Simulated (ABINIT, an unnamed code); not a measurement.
# KBr (Pm-3m): G0W0 on several meshes in ABINIT, part 2 of 2

Aim: the GW shift of KBr (Pm-3m) against the k mesh.

ABINIT 10.8.3.22 (patched build); LDA and many-body steps on it, plane waves. Known limits of the many-body steps: not at the basis limit; no spin-orbit coupling; coarse k mesh.

So far. Step 4 (2×2×2): The gap on the mesh goes from 3.47 eV to 5.78 eV, a correction of +2.31 eV. Step 5 (Empty states on the mesh, 4×4×4 mesh, 55 bands): On this mesh the gap is 3.473 eV.

## (6) Screening, 4×4×4 mesh, 51 bands, screening to 114.3 eV

This step: RPA screening on LDA, plane waves, norm-conserving pseudopotentials.

The input, run.abi:

```
acell 3*1.0 Angstrom
rprim 
  4.043499000000 0.000000000000 0.000000000000
  0.000000000000 4.043499000000 0.000000000000
  0.000000000000 0.000000000000 4.043499000000
ntypat 2
znucl 19 35
natom 2
typat 1 2
xred 
  0.000000000000 0.000000000000 0.000000000000
  0.500000000000 0.500000000000 0.500000000000
pp_dirpath "pseudos"
pseudos "K.upf, Br.upf"
ecut 32
ngkpt 4 4 4
nshiftk 1
shiftk 0 0 0
kptopt 1
chksymbreak 0
istwfk *1
occopt 1
irdwfk 1
optdriver 3
nband 51
ecuteps 4.2
inclvkb 2
awtr 1
symchi 1
indata_prefix "in"
outdata_prefix "out"
tmpdata_prefix "tmp"
```

Command:

```console
abinit run.abi > log
```

Numbers of over 12 decimals in the logs are rounded to 6 here.

The program printed:

```text
.Version 10.8.3.22 of ABINIT. v10.8.2 released Aug 2026.

 Symmetries : space group Pm -3 m (#221); Bravais cP (primitive cubic)
[... echo of the input left out ...]
== DATASET  1 ==================================================================
-   mpi_nproc: 1, omp_nthreads: -1 (-1 if OMP is not activated)

--- !DatasetInfo
iteration_state: {dtset: 1, }
dimensions: {natom: 2, nkpt: 10, mband: 51, nsppol: 1, nspinor: 1, nspden: 1, mpw: 3900, }
cutoff_energies: {ecut:  32.0, pawecutdg:  -1.0, }
electrons: {nelect:   1.60000000E+01, charge:   0.00000000E+00, occopt:   1.00000000E+00, tsmear:   1.00000000E-02, }

 SCREENING: Calculation of the susceptibility and dielectric matrices

 Based on a program developped by R.W. Godby, V. Olevano, G. Onida, and L. Reining.
 Incorporated in ABINIT by V. Olevano, G.-M. Rignanese, and M. Torrent.
.Using double precision arithmetic ; gwpc =  8

[... cell and pseudopotentials left out ...]
--------------------------------------------------------------------------------

 ==== K-mesh for the wavefunctions ====
 Number of points in the irreducible wedge :    10
[... list of points left out ...]
 Together with 48 symmetry operations and time-reversal symmetry
 yields    64 points in the full Brillouin Zone.

 ==== Q-mesh for the screening function ====
 Number of points in the irreducible wedge :    10
[... list of points left out ...]
 Together with 48 symmetry operations and time-reversal symmetry
 yields    64 points in the full Brillouin Zone.

 setmesh: FFT mesh size selected  =    27x   27x   27
          total number of points  =        19683

 vcoul_init : cutoff-mode = AUXILIARY_FUNCTION
 q-points for optical limit:   1
     1)      0.000010    0.000020    0.000030

- screening: taking advantage of time-reversal symmetry
- Maximum band index for partially occupied states nbvw = 8
- Remaining bands to be divided among processors   nbcw = 43
- Number of bands treated by each node ~43

 Number of electrons calculated from density =   16.0000; Expected =   16.0000
 average of density, n =  0.035863
 r_s =    1.8811
 omega_plasma =   18.2676 [eV]

 calculating chi0 at frequencies [eV] :
  1    0.000000E+00    0.000000E+00
  2    0.000000E+00    1.826759E+01

--------------------------------------------------------------------------------
  q-point number  1        q = ( 0.000000, 0.000000, 0.000000) [r.l.u.]
--------------------------------------------------------------------------------
[... chi0 elements left out ...]
 For q-point:  0.000010 0.000020 0.000030
  dielectric constant =   2.8026
  dielectric constant without local fields =   3.3483

  Average fulfillment of the sum rule on Im[epsilon] for q-point    1 :     60.23  [%]
[... wings left out ...]
  q-point number  2        q = ( 0.250000, 0.000000, 0.000000) [r.l.u.]
--------------------------------------------------------------------------------
[... chi0 elements left out ...]
  Average fulfillment of the sum rule on Im[epsilon] for q-point    2 :     77.18  [%]

 [... 8 further q-points ...]
```

Numbers from this step:

| Property | Result |
| --- | --- |
| ε∞ with local fields, on this mesh, along the program's q direction | 2.803 |
| the same without local fields | 3.348 |
| plasma frequency | 18.27 eV |
| plane waves in the screening matrix | 179 |

## (7) 4×4×4

This step: G0W0 on LDA, plane waves, norm-conserving pseudopotentials.

Changes to run.abi since step 6:

```diff
@@ -23,8 +23,17 @@
 irdwfk 1
-optdriver 3
+optdriver 4
 nband 51
+gwcalctyp 0
+ecutsigx 32
+symsigma 1
+nkptgw 2
+kptgw 
+  0.5000000000 0.5000000000 0.0000000000
+  0.0000000000 0.0000000000 0.0000000000
+bdgw 
+  6 10
+  6 11
 ecuteps 4.2
-inclvkb 2
-awtr 1
-symchi 1
+irdscr 1
+ppmodel 1
 indata_prefix "in"
```

Command:

```console
abinit run.abi > log
```

The program printed:

```text
.Version 10.8.3.22 of ABINIT. v10.8.2 released Aug 2026.

 Symmetries : space group Pm -3 m (#221); Bravais cP (primitive cubic)
[... echo of the input left out ...]
== DATASET  1 ==================================================================
-   mpi_nproc: 1, omp_nthreads: -1 (-1 if OMP is not activated)

--- !DatasetInfo
iteration_state: {dtset: 1, }
dimensions: {natom: 2, nkpt: 10, mband: 51, nsppol: 1, nspinor: 1, nspden: 1, mpw: 3900, }
cutoff_energies: {ecut:  32.0, pawecutdg:  -1.0, }
electrons: {nelect:   1.60000000E+01, charge:   0.00000000E+00, occopt:   1.00000000E+00, tsmear:   1.00000000E-02, }

 SIGMA: Calculation of the GW corrections

 Based on a program developped by R.W. Godby, V. Olevano, G. Onida, and L. Reining.
 Incorporated in ABINIT by V. Olevano, G.-M. Rignanese, and M. Torrent.
.Using double precision arithmetic ; gwpc =  8

[... cell and pseudopotentials left out ...]
--------------------------------------------------------------------------------

 ==== K-mesh for the wavefunctions ====
 Number of points in the irreducible wedge :    10
[... list of points left out ...]
 Together with 48 symmetry operations and time-reversal symmetry
 yields    64 points in the full Brillouin Zone.

 ==== Q-mesh for screening function ====
 Number of points in the irreducible wedge :    10
[... list of points left out ...]
 Together with 48 symmetry operations and time-reversal symmetry
 yields    64 points in the full Brillouin Zone.

 vcoul_init : cutoff-mode = AUXILIARY_FUNCTION
 q-points for optical limit:   1
     1)      0.000010    0.000020    0.000030
 setmesh: FFT mesh size selected  =    40x   40x   40
          total number of points  =        64000

 Number of electrons calculated from density =   16.0000; Expected =   16.0000
[...]
number of omega for Sigma on real axis              0
 max omega for Sigma on real axis  [eV]           0.00
 zcut for avoiding poles [eV]                     0.10

 EPSILON^-1 parameters (SCR file):
 dimension of the eps^-1 matrix on file            179
 dimension of the eps^-1 matrix used               179
 number of plane-waves for wavefunctions          3887
 number of bands                                    51
 number of q-points in IBZ                          10
 number of frequencies                               2
 number of real frequencies                          1
 number of imag frequencies                          1

 matrix elements of self-energy operator (all in [eV])

 Perturbative Calculation

--- !SelfEnergy_ee
iteration_state: {dtset: 1, }
kpoint     : [   0.500,    0.500,    0.000, ]
spin       : 1
KS_gap     :    4.912
QP_gap     :    7.571
Delta_QP_KS:    2.659
data: !SigmaeeData |
     Band     E0 <VxcDFT>   SigX SigC(E0)      Z dSigC/dE  Sig(E)    E-E0       E
        6  -0.485 -11.771 -15.935   2.378   0.802  -0.246 -13.204  -1.434  -1.919
        7  -0.485 -11.771 -15.935   2.378   0.802  -0.246 -13.204  -1.434  -1.919
        8   0.934 -12.836 -16.606   2.244   0.809  -0.236 -14.071  -1.235  -0.301
[...]
--- !SelfEnergy_ee
iteration_state: {dtset: 1, }
kpoint     : [   0.000,    0.000,    0.000, ]
spin       : 1
KS_gap     :    3.741
QP_gap     :    6.237
Delta_QP_KS:    2.496
data: !SigmaeeData |
     Band     E0 <VxcDFT>   SigX SigC(E0)      Z dSigC/dE  Sig(E)    E-E0       E
[...]
10   6.528  -8.391  -3.574  -2.865   0.854  -0.171  -6.723   1.668   8.195
       11   6.528  -8.391  -3.574  -2.865   0.854  -0.171  -6.723   1.668   8.195

== END DATASET(S) ==============================================================
================================================================================

 -outvars: echo values of variables after computation  --------
           etotal      0.0000000000E+00
            nband          51
             nkpt          10
          spgroup         221
 [... the other variables as echoed above ...]

 Calculation completed.
```

Numbers from this step:

```
G0W0 gap on the points computed              : 5.931 eV
starting gap on the mesh                     : 3.473 eV
k of the valence top                         : 0.5, 0.5, 0
k of the conduction bottom                   : 0, 0, 0
Z at the valence top                         : 0.809
Z at the conduction bottom                   : 0.855
least direct G0W0 gap on the computed points : 6.237 eV
```

Against G0W0 in ABINIT (2×2×2 mesh, 51 bands, screening to 114.3 eV, Godby-Needs plasmon pole), the gap moves by +0.147 eV.

## (8) The runs together

| run | mesh | bands | screening cutoff (eV) | DFT gap (eV) | gap on the mesh (eV) | direct (eV) | ε∞ used |
| --- | --- | --- | --- | --- | --- | --- | --- |
| 2×2×2 | 2×2×2 | 51 | 114.3 | 3.473 | 5.784 | 6.082 | 3.60 |
| 4×4×4 | 4×4×4 | 51 | 114.3 | 3.473 | 5.931 | 6.237 | 2.80 |

## (9) Summary of results

```
2×2×2        : 5.784 eV
4×4×4        : 5.931 eV
known limits : not at the basis limit; no spin-orbit coupling; coarse k mesh
```

In words: 4×4×4: +0.147 eV against 2×2×2. Bands and cutoff are finite, so the gap is not at the basis limit. The miss can reach some tenths of an eV and take either sign; the mesh is an error of its own. In the G0W0 runs levels were corrected at 2 k points alone, so a gap called «on the mesh» is the least over those, and an edge elsewhere would be missed. The 2×2×2 mesh is coarse for this cell, which bears on the long-range parts of exchange and screening. The many-body steps are scalar-relativistic: spin-orbit coupling is not in them.

[Paths, hosts, dates, memory and timing lines, banners, echoed tables and standing remarks are left out of the program output.]

[Logs are printed without paths, hosts, clocks, repeated set-up lines and the standing remarks that a program may print on its own settings, such as how far it seeks lower states.]

[Runs of the session that timed out or met a known fault of the program may be left out.]

[Hosts, paths, dates, database ids (printed as entryN), source tags and the programs' standing remarks are cut or masked in the printed files.]

[G0W0 gaps are taken among the corrected bands and points alone; a level outside them can change the order at an edge.]

[Where the unnamed code stands beside ABINIT at settings called matched, ABINIT's density can come from a denser mesh and the files from another edition; pairs whose starting gaps differed by over 0.03 eV were left out, so agreement reads better than it is.]
